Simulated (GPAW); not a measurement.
# Bands by layer and vacuum level of the (110) face of bcc Li (6-atom slab), part 3 of 3

How far below the vacuum do the levels of the (110) face of bcc Li (6-atom slab) lie, and where along the normal do they sit?

GPAW 26.7.0; DFT, PBEsol, PAW datasets of GPAW, plane waves, scalar-relativistic.

So far, work function, upper face (eV): step 2 (relaxing the atoms) 3.17.

## Step 3: Layer-resolved bands, DOS and potential (continued)

Peaks of A(k,E) at the labelled points: for each region the eleven nearest the zero at most, each over 6 % of that point's highest, and the highest may be left out; weight and spread sum the levels within three half widths or 0.3 eV, so near peaks share levels. Peaks of the spectral function:

```
 point  weight on  E (eV)  A (1/eV)  weight near the peak  rms spread of levels (eV)
 (½,0)      total    0.26     2.681                     2                      0.142
 (½,0)      total    0.52     2.729                     2                      0.142
 (½,0)      total    1.24     2.347                     1                          0
 (½,0)      total    2.22     2.368                     1                          0
 (½,0)        top    0.28     0.827                 0.717                      0.138
 (½,0)        top    0.52     1.105                 0.717                      0.138
 (½,0)        top    1.24     0.686                 0.285                          0
 (½,0)        top    2.22     0.728                 0.306                          0
 (½,0)     middle    0.26     1.039                 0.565                      0.115
 (½,0)     middle    1.24     0.975                  0.43                          0
 (½,0)     middle    2.22     0.912                 0.388                          0
     Γ      total   -3.42     2.771                     2                      0.133
     Γ      total    -3.2      2.84                     2                      0.133
     Γ      total   -2.62     2.443                     1                          0
     Γ      total   -1.84     2.325                     1                          0
     Γ      total   -0.94     2.297                     1                          0
     Γ      total   -0.02     2.423                     1                          0
     Γ      total    0.44     2.389                     1                          0
     Γ        top   -3.18     1.104                 0.682                      0.128
     Γ        top   -2.62     0.774                  0.31                          0
     Γ        top   -1.84     0.773                 0.332                          0
     Γ        top   -0.94     0.795                 0.345                          0
     Γ        top   -0.02     1.032                 0.436                          0
     Γ        top    0.44     0.894                  0.37                          0
     Γ     middle   -3.44      1.16                 0.636                       0.11
     Γ     middle   -2.62     0.893                  0.38                          0
     Γ     middle   -1.84     0.776                 0.336                          0
     Γ     middle   -0.94     0.699                 0.309                          0
     Γ     middle       0     0.339                 0.372                      0.213
     Γ     middle    0.44     0.571                  0.25                          0
 (0,½)      total    0.04     8.453                     6                       0.13
 (0,½)        top    0.04     2.767                 1.988                      0.131
 (0,½)     middle    0.02     2.922                 2.024                      0.128
 (½,½)      total    0.04     8.453                     6                       0.13
 (½,½)        top    0.04     2.767                 1.988                      0.131
 (½,½)     middle    0.02     2.922                 2.024                      0.128
(½,−½)      total    0.04     8.453                     6                       0.13
(½,−½)        top    0.04     2.767                 1.988                      0.131
(½,−½)     middle    0.02     2.922                 2.024                      0.128
```

The planar mean, electrostatic potential oscillates, so the rows of the table below give means over windows of 2.4 Å about each position, cut where the curve ends. Its maxima inside the range that stand out by 2 % of the span (Å: eV): 7.9: 1.46, 10.3: 1.74, 12.7: 1.90, 15.2: 1.74, 17.5: 1.46. Its minima: 6.8: -3.26, 9.0: -2.90, 11.5: -2.99, 13.9: -2.99, 16.4: -2.90, 18.6: -3.26.

From the Fermi level. The planar mean, electrostatic potential by z; means over each step:

```
z (Å)  planar mean, electrostatic potential (eV)
 1.20                                       3.16
 3.60                                       3.09
 6.00                                    0.00317
 8.40                                     -0.460
10.80                                     -0.279
13.20                                     -0.168
15.60                                     -0.253
18.00                                     -0.606
20.40                                       2.20
22.80                                       3.15
25.20                                       3.16
```

DOS against E, zero at the Fermi level; read off at these points:

E (eV), DOS (states/eV/cell) and a bar:
```
    -4.70       0.00 
    -4.50       0.00 
    -4.30       0.00 
    -4.00       0.00 
    -3.80       0.00 
    -3.60       0.03 
    -3.40       0.32 ##
    -3.10       0.85 #####
    -2.90       0.98 ######
    -2.70       1.09 ######
    -2.50       1.34 ########
    -2.30       1.52 #########
    -2.00       1.54 #########
    -1.80       1.77 ##########
    -1.60       1.93 ###########
    -1.40       1.96 ###########
    -1.20       1.97 ###########
    -0.90       2.19 ############
    -0.70       2.65 ###############
    -0.50       2.29 #############
    -0.30       2.79 ################
     0.00       2.87 ################
     0.20       3.54 ####################
     0.30       3.83 ######################
     0.40       3.76 #####################
     0.60       3.65 #####################
     0.80       3.43 ###################
     1.10       2.69 ###############
     1.30       2.77 ################
     1.50       2.35 #############
     1.70       1.99 ###########
     1.90       1.72 ##########
     2.20       1.07 ######
     2.40       1.12 ######
     2.60       1.09 ######
     2.80       1.13 ######
     3.10       4.51 ##########################
     3.20       5.29 ##############################
     3.30       5.20 ##############################
     3.50       5.10 #############################
```

Electrostatic potential energy averaged over the atom's compensation charge by atom:

```
atom  electrostatic potential energy averaged over the atom's compensation charge (eV)
 Li1                                                                             -23.6
 Li2                                                                             -23.1
 Li3                                                                             -23.1
 Li4                                                                             -23.1
 Li5                                                                             -23.1
 Li6                                                                             -23.6
```

States with weight above 0.08 nearest the zero at (½,0) of the zone, within the window kept, -3.4 to 2.6 eV (levels that the program groups as degenerate share a row):

```
E (eV)  weight, total  weight, top  weight, middle
  0.25           1.00         0.28            0.45
  0.54           1.00         0.44            0.12
  1.25           1.00         0.28            0.43
  2.22           1.00         0.31            0.39
```

States with weight above 0.08 nearest the zero at Γ of the zone, within the window kept, -3.4 to 2.6 eV (levels that the program groups as degenerate share a row):

```
E (eV)  weight, total  weight, top  weight, middle
 -3.44           1.00         0.25            0.50
 -3.18           1.00         0.43            0.14
 -2.62           1.00         0.31            0.38
 -1.84           1.00         0.33            0.34
 -0.94           1.00         0.34            0.31
 -0.02           1.00         0.44            0.12
  0.44           1.00         0.37            0.25
```

States with weight above 0.08 nearest the zero at (0,½) of the zone, within the window kept, -3.4 to 2.6 eV (levels that the program groups as degenerate share a row):

```
E (eV)  weight, total  weight, top  weight, middle
 -0.07           2.00         0.65            0.71
  0.06           2.00         0.65            0.70
  0.25           2.00         0.69            0.61
```

States with weight above 0.08 nearest the zero at (½,½) of the zone, within the window kept, -3.4 to 2.6 eV (levels that the program groups as degenerate share a row):

```
E (eV)  weight, total  weight, top  weight, middle
 -0.07           2.00         0.65            0.71
  0.06           2.00         0.65            0.70
  0.25           2.00         0.69            0.61
```

The largest force component on a free atom is 0.024 eV/Å, so the atoms are at rest for these settings too.

## Step 4: Outcome

| Quantity | Value |
| --- | --- |
| work function | 3.16 eV |

The Fermi level of the (110) face of bcc Li (6-atom slab) lies 3.16 eV below the vacuum. No level with weight over 0.3 between −3.0 and 2.7 eV at the labelled points has over 36 % of its weight in the top region and under 6 % in the middle, the test used here for a surface state; levels near these limits can still be surface states of a thicker slab. Small or evenly spaced maxima in the DOS and spectra can be ripples of the k-mesh or the slab's few quantum-well levels. The slab's own atoms span 11.8 Å, so bulk bands appear as a few quantum-well levels, and states of the two faces can mix.

Measured cost of the runs behind these results (GPAW, PBEsol, Li, 6 atoms, cutoff 500 eV), all on 4 MPI ranks of Intel Xeon 6975P-C (Granite Rapids), shared host:

| run | k-mesh | wall time |
| --- | --- | --- |
| relaxation | 16×16×1 | 4.7 min |
| SCF and bands | 20×20×1 | 67 s |

[Logs are printed without paths, hosts, clocks, repeated set-up lines and the standing remarks that a program may print on its own settings, such as how far it seeks lower states.]

[Hosts, paths, dates, database ids (printed as entryN), source tags and the programs' standing remarks are cut or masked in the printed files.]

[Maps of the electrostatic potential energy from the unnamed code leave out the sawtooth potential of an applied field or a dipole correction, so their vacuum need not be flat; work functions include it.]
